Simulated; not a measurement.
# SiC (P6_3mc):Bi_Si, thermodynamic levels from a 108-atom cell

Wanted: the transition levels of a substitutional impurity in SiC (P6_3mc), from a cell of 108 host atoms with 1 Si taken out and 1 Bi put in.

Main program and level: unnamed code; place-levels on r2SCAN runs: charge-transition levels and formation energies with image-charge correction and potential alignment at the atomic sites; PAW set soft_1.

**What experiment says.**

For SiC, 6H (bulk crystal, literature), “Charge spill-out and work function of few-layer graphene on SiC(0001)” (2018, arxiv:1806.04908) quotes earlier work: band gap (indirect gap, experimental literature value) 3.03 eV [Literature value cited in passing in the theory part; temperature and measurement method …].

## Step 1: Starting point

The cell holds 108 atoms: 53 Si, 54 C and 1 Bi. Cell: a = 9.236 Å, b = 9.236 Å, c = 15.108 Å, α = 90.0°, β = 90.0°, γ = 120.0°. It derives from SiC (space group P6_3mc). Nearest the centre at fractional (0.667, 0.667, 0.500): Bi101 at 0.00 Å, C71 at 1.89 Å, C107 at 1.89 Å, C59 at 1.89 Å, C104 at 1.89 Å, Si77 at 3.08 Å, Si53 at 3.08 Å, Si5 at 3.08 Å.

Known beforehand: the electronic dielectric constant, (7.09, 7.09, 7.35), and the static one, (10.43, 10.43, 10.95), computed on the host (DFPT, PBEsol, on the r2SCAN cell), and a cell off the functional's own equilibrium shifts the ionic part.

The cell's shortest repeat is 9.2 Å.

## Step 2: Charge states

Levels follow from differences of total energies between charge states, each relaxed by itself.

Random displacements of about 0.05 Å break the site symmetry at the start, so that the relaxation can reach a distorted minimum if there is one. Forces are taken at one point at (¼, ¼, ¼). The cell holds 1 electron more than the neutral one, with a uniform background that keeps it neutral on the whole.

The sampling was tested on the host first: at the k-points planned (1x1x1 shifted 0.25 0.25 0.25) its energy lies -0.041 eV an atom from the dense-mesh value, a large miss, so this sampling is coarse for the host.

One state's input; the others differ in charge, spin, start and seed, and in occupations where the table says so.

The input, qm1.relax/input.yaml:

```yaml
crystal:
  lattice:
    - [9.23599493, 0.0, 0.0]
    - [-4.61799746, 7.99860624, 0.0]
    - [0.0, 0.0, 15.1078644]
  atoms:
    - { symbol: Si, position: [0.11111111, 0.22222222, 0.8329854] }
    - { symbol: Si, position: [0.22222222, 0.11111111, 0.3329854] }
[... 2 atom lines left out ...]
    - { symbol: Si, position: [0.0, 0.0, 0.49972248] }
[... 17 atom lines left out ...]
    - { symbol: C, position: [0.22222222, 0.44444444, 0.54152848] }
[... 5 atom lines left out ...]
    - { symbol: Si, position: [0.0, 0.66666667, 0.49972248] }
[... 20 atom lines left out ...]
    - { symbol: Si, position: [0.55555556, 0.44444444, 0.3329854] }
    - { symbol: Si, position: [0.55555556, 0.44444444, 0.66650102] }
[... 1 atom line left out ...]
    - { symbol: Si, position: [0.33333333, 0.33333333, 0.49972248] }
[... 5 atom lines left out ...]
    - { symbol: C, position: [0.55555556, 0.44444444, 0.54152848] }
[... 2 atom lines left out ...]
    - { symbol: Si, position: [0.55555556, 0.77777778, 0.3329854] }
    - { symbol: Si, position: [0.55555556, 0.77777778, 0.66650102] }
[... 1 atom line left out ...]
    - { symbol: Si, position: [0.33333333, 0.66666667, 0.49972248] }
[... 5 atom lines left out ...]
    - { symbol: C, position: [0.55555556, 0.77777778, 0.54152848] }
[... 5 atom lines left out ...]
    - { symbol: Si, position: [0.66666667, 0.0, 0.49972248] }
[... 5 atom lines left out ...]
    - { symbol: C, position: [0.88888889, 0.11111111, 0.54152848] }
[... 5 atom lines left out ...]
    - { symbol: Si, position: [0.66666667, 0.33333333, 0.49972248] }
[... 5 atom lines left out ...]
    - { symbol: C, position: [0.88888889, 0.44444444, 0.54152848] }
[... 2 atom lines left out ...]
    - { symbol: Si, position: [0.88888889, 0.77777778, 0.3329854] }
    - { symbol: Si, position: [0.88888889, 0.77777778, 0.66650102] }
[... 1 atom line left out ...]
    - { symbol: Bi, position: [0.66666667, 0.66666667, 0.49972248] }
[... 2 atom lines left out ...]
    - { symbol: C, position: [0.66666667, 0.66666667, 0.37436694] }
[... 2 atom lines left out ...]
    - { symbol: C, position: [0.88888889, 0.77777778, 0.54152848] }
    - { symbol: C, position: [0.77777778, 0.88888889, 0.04152848] }
  host:
    repeats: [3, 3, 1]
    atoms:
      - { symbol: Si, position: [0.33333333, 0.66666667, 0.8329854] }
      - { symbol: Si, position: [0.66666667, 0.33333333, 0.3329854] }
      # ... 10 more atoms of the perfect host
total_charge: -1
basis:
  ecutwfc: 500
  xc_grid: 2
hamiltonian:
  xc: r2scan
  pseudopotentials: { kind: paw, paw: { folder: soft_1 } }
kpoints:
  mp_grid: { grid: [1, 1, 1], shift: [0.25, 0.25, 0.25] }
scf:
  occupations: { method: fixed }
  max_iter: 80
output:
  forces: true
  charged_corrections:
    epsilon: [7.09, 7.09, 7.35]
    static_epsilon: [10.43, 10.43, 10.95]
    defect_position: [0.666667, 0.666667, 0.499722]
relax:
  f_tol: 0.02
  max_steps: 80
  random_displacement: { amplitude: 0.05, seed: 597 }
checkpoint:
  write: "../qm1.relax.run"
  compress: false
  write_wavefunctions: true
  write_every: 100000
```

Command:

```console
$ dft run input.yaml --threads 4 --pin off --max-ram 15073MiB --backend cpu --events-out ev --progress --plain --runs-dir out
```

Defect states can disperse in a cell of this size, so the energy is taken again at a 2×2×2 shifted mesh, on the relaxed structure.

The run of this state that the levels use, under r2SCAN:

The input, qm1.point/input.yaml:

```yaml
crystal:
  checkpoint: "../qm1.relax.run"
  host: checkpoint
total_charge: -1
basis:
  ecutwfc: 500
  xc_grid: 2
hamiltonian:
  xc: r2scan
  pseudopotentials: { kind: paw, paw: { folder: soft_1 } }
kpoints:
  mp_grid: { grid: [2, 2, 2], shift: [0.5, 0.5, 0.5] }
scf:
  occupations: { method: fermi_dirac, width: 0.01 }
  max_iter: 80
output:
  forces: true
  eigenvalues: true
  charged_corrections:
    epsilon: [7.09, 7.09, 7.35]
    static_epsilon: [10.43, 10.43, 10.95]
    defect_position: [0.666667, 0.666667, 0.499722]
  eigenstates: { localisation: true }
  populations: true
  band_densities: [{ bands: [v1, v1] }, { bands: [c1, c1] }]
  write_density: true
  write_potential: true
  volumetric_format: npy
  elf: true
checkpoint:
  read: "../qm1.relax.run"
  write: "../qm1.point.run"
  compress: false
  write_wavefunctions: false
  write_every: 100000
```

Relaxations under r2SCAN at one point at (¼, ¼, ¼); times on 4 threads of Arm Neoverse V1, shared host:

```csv
charge,moment (μB),occupations,outcome,steps,largest displacement against the far atoms (Å),time
−1,0,fixed,converged,7,0.26,4.5 min
0,1,fixed,converged,5,0.25,7.6 min
+1,0,fixed,converged,5,0.25,3 min
−1,2,fixed,converged,6,0.26,8.1 min
```

Single points under r2SCAN at a 2×2×2 shifted mesh; times on 4 threads of Arm Neoverse V1, shared host:

```csv
charge,moment (μB),occupations,outcome,time
−1,0,fermi-dirac,converged,4.1 min
0,1,fermi-dirac,converged,8.9 min
+1,0,fermi-dirac,converged,3.6 min
−1,2,fermi-dirac,converged,8.4 min
```

Distances (Å) from Bi101 to the nearest atoms after relaxation with r2SCAN:

```csv
charge,moment (μB),1.,2.,3.,4.,5.,6.
−1,0,C 2.12,C 2.14,C 2.14,C 2.15,Si 3.13,Si 3.13
−1,2,C 2.13,C 2.14,C 2.14,C 2.14,Si 3.12,Si 3.12
0,1,C 2.12,C 2.14,C 2.14,C 2.14,Si 3.13,Si 3.13
+1,0,C 2.12,C 2.13,C 2.13,C 2.14,Si 3.12,Si 3.12
```

## Step 3: place-levels, r2SCAN

A charged cell interacts with its images and the background, and its potential has another zero than the host's. place-levels removes the first by a point-charge model, screened by the static dielectric constant since the ions have relaxed around the charge, and the second by comparing potentials at atoms far from the defect.

The host is a run of the defect-free crystal in the same cutoffs, grids and k-points, so that basis and sampling errors cancel in part in the differences. The host is run in a cell of 12 atoms on a matching mesh. Its band edges are searched through the zone by a band path, so the gap is smaller than, or equal to, that on the mesh. Chemical potentials are energies per atom of Si (diamond) and Bi (A7 rhombohedral), run with the same functional and cutoff.

The input, levels.point.yaml:

```yaml
host:
  run: host.point.run
states: [qm1.point.run, q0_M1.point.run, qp1.point.run, qm1_M2.point.run]
geometry_from:
  qm1.point.run: qm1.relax.run
  q0_M1.point.run: q0_M1.relax.run
  qp1.point.run: qp1.relax.run
  qm1_M2.point.run: qm1_M2.relax.run
  host.point.run: host.relax.run
chemical_potentials:
  Si:
    energy: -639.06578
    dataset: <sha256 of the dataset>
  Bi:
    energy: -12413.333252
    dataset: "<sha256 of the dataset>"
epsilon: [7.09, 7.09, 7.35]
static_epsilon: [10.43, 10.43, 10.95]
vertical:
  - { from: qm1.point.run, to: qm1.point_neutral.run }
  - { from: qp1.point.run, to: qp1.point_neutral.run }
  - { from: qm1_M2.point.run, to: qm1_M2.point_neutral.run }
```

Command:

```console
$ dft place-levels levels.point.yaml -- --threads 4 --pin off --max-ram 15073MiB
```

Numbers of over 12 decimals in the logs are rounded to 6 here.

Output:

```text
[... repeated set-up lines and file paths are left out, and long positions are rounded to six places ...]
(+1/0) 2.396 eV above the valence edge (+2.473 eV without the band-filling correction), in the conduction band
(0/-1) 2.433 eV above the valence edge (+2.744 eV without the band-filling correction), in the conduction band
formation energy of charge +1: +4.602 eV with the Fermi level at the valence edge
formation energy of charge 0: +6.998 eV with the Fermi level at the valence edge
formation energy of charge -1: +9.431 eV with the Fermi level at the valence edge
vertical -1 to 0: no energy, since no alignment is typed
  the change from vertical[0].from (qm1.point.run) to vertical[0].to (qm1.point_neutral.run): by its potential at epsilon [7.09, 7.09, 7.35] it stands at 0.695 0.650 0.514, with an rms radius of about 7.1 Å (3.6 3.7 5.0 Å across the planes of the cell's [...]
vertical +1 to 0: no energy, since no alignment is typed
  the change from vertical[1].from (qp1.point.run) to vertical[1].to (qp1.point_neutral.run): by its potential at epsilon [7.09, 7.09, 7.35] it stands at 0.676 0.658 0.489, with an rms radius of about 6.8 Å (3.4 3.4 4.7 Å across the planes of the cell's [...]
vertical -1 to 0: no energy, since no alignment is typed
  the change from vertical[2].from (qm1_M2.point.run) to vertical[2].to (qm1_M2.point_neutral.run): by its potential at epsilon [7.09, 7.09, 7.35] it is spread over the cell along a vector, with an rms radius of about 7.9 Å (3.9 3.9 5.6 Å across the planes of [...]
  edges by r2scan, gap 2.368 eV; the host is sampled to repeats of 18.47 Å
  the defect's cells are sampled to repeats of 18.47 Å, like sampling
  charge +1: -59911.0324 eV with its correction of +0.413 eV, at epsilon [10.43, 10.43, 10.95], aligned at sites: +0.2465 eV, mean over 73 atomic sites at or beyond 4.62 Å from the host's site at [0.6663, 0.6671, 0.4997] by the defect at [0.6667, 0.6667, [...]
  charge 0: +0.000 eV for its dipole among its images, -0.000 omitted
  states[1] (q0_M1.point.run): levels filled in part (TS 0.005 eV): its energy is of no whole electron's
  charge -1: -59886.9473 eV with its correction of -0.199 eV, at epsilon [10.43, 10.43, 10.95], aligned at sites: +0.3653 eV, mean over 73 atomic sites at or beyond 4.62 Å from the host's site at [0.6663, 0.6671, 0.4997] by the defect at [0.6667, 0.6667, [...]
  states[0] (qm1.point.run): levels filled in part (TS 0.010 eV): its energy is of no whole electron's
  charge -1: states[3] (qm1_M2.point.run) stands 0.030 eV higher, with a moment of 2.00 μB against 0.00
  of states[2] (qp1.point.run): how wide its charge is, is not read beside other atoms or cores, and a band state would take no correction. [...]
  of states[1] (q0_M1.point.run): a band-filling correction moves a carrier to the host's band edge, which changes its energy by -0.077 eV; [...]
  of states[0] (qm1.point.run): it parts from the run at its places by a charge that spreads by about 3.7 Å along one vector (1.4 Å or more is wide), by its potential at epsilon [7.09, 7.09, 7.35], taken for that of held ions (one typed too small widens it), [...]
  of states[3] (qm1_M2.point.run): it parts from the run at its places by a charge that spreads by about 3.9 Å along one vector (1.4 Å or more is wide), by its potential at epsilon [7.09, 7.09, 7.35], taken for that of held ions (one typed too small widens [...]
  vertical[0].from (qm1.point.run): levels filled in part (TS 0.010 eV): its energy is of no whole electron's
  of vertical[0].from (qm1.point.run): its sublattices stand up to 0.0315 Å off the host's, which by the two runs' forces adds about +0.07 eV to its energy against the host's, and moves the band edges: relax the crystal first, and build the cells on it; [...]
  vertical[0].to (qm1.point_neutral.run): levels filled in part (TS 0.004 eV): its energy is of no whole electron's
  of vertical[0].to (qm1.point_neutral.run): its moments are held at its close (magnetization.spin_locking), by a field of 0.031 eV a Bohr magneton, and its energy and levels are of the state that this holds: a run that lets them go can end lower; [...]
  of vertical[1].from (qp1.point.run): it parts from the run at its places by a charge that spreads by about 3.4 Å along one vector (1.4 Å or more is wide), by its potential at epsilon [7.09, 7.09, 7.35], taken for that of held ions (one typed too small [...]
  vertical[1].to (qp1.point_neutral.run): levels filled in part (TS 0.004 eV): its energy is of no whole electron's
  of vertical[1].to (qp1.point_neutral.run): its moments are held at its close (magnetization.spin_locking), by a field of 0.065 eV a Bohr magneton, and its energy and levels are of the state that this holds: a run that lets them go can end lower; [...]
  of vertical[2].from (qm1_M2.point.run): its sublattices stand up to 0.0225 Å off the host's, which by the two runs' forces adds about +0.03 eV to its energy against the host's, and moves the band edges: relax the crystal first, and build the cells on it; [...]
  vertical[2].to (qm1_M2.point_neutral.run): levels filled in part (TS 0.005 eV): its energy is of no whole electron's
  of vertical[2].to (qm1_M2.point_neutral.run): its moments are held at its close (magnetization.spin_locking), by a field of 0.051 eV a Bohr magneton, and its energy and levels are of the state that this holds: a run that lets them go can end lower; [...]
```

Wall time 0.64 s (4 threads of Arm Neoverse V1, shared host).

(Continued in part 2 of 2.)

[Logs are printed without paths, hosts, clocks, repeated set-up lines and the standing remarks that a program may print on its own settings, such as how far it seeks lower states.]

[Hosts, paths, dates, database ids (printed as entryN), source tags and the programs' standing remarks are cut or masked in the printed files.]

[Where a table of states has a column of steps, it counts the stored structures, which are thinned; the runs took as many ionic steps or more.]

[A defect's name tells the site on which it was built; relaxed atoms can leave that site.]

[For some hosts the program warned that the k-mesh of the response run may be too coarse for force constants and the static dielectric constant; such warnings are not shown here.]
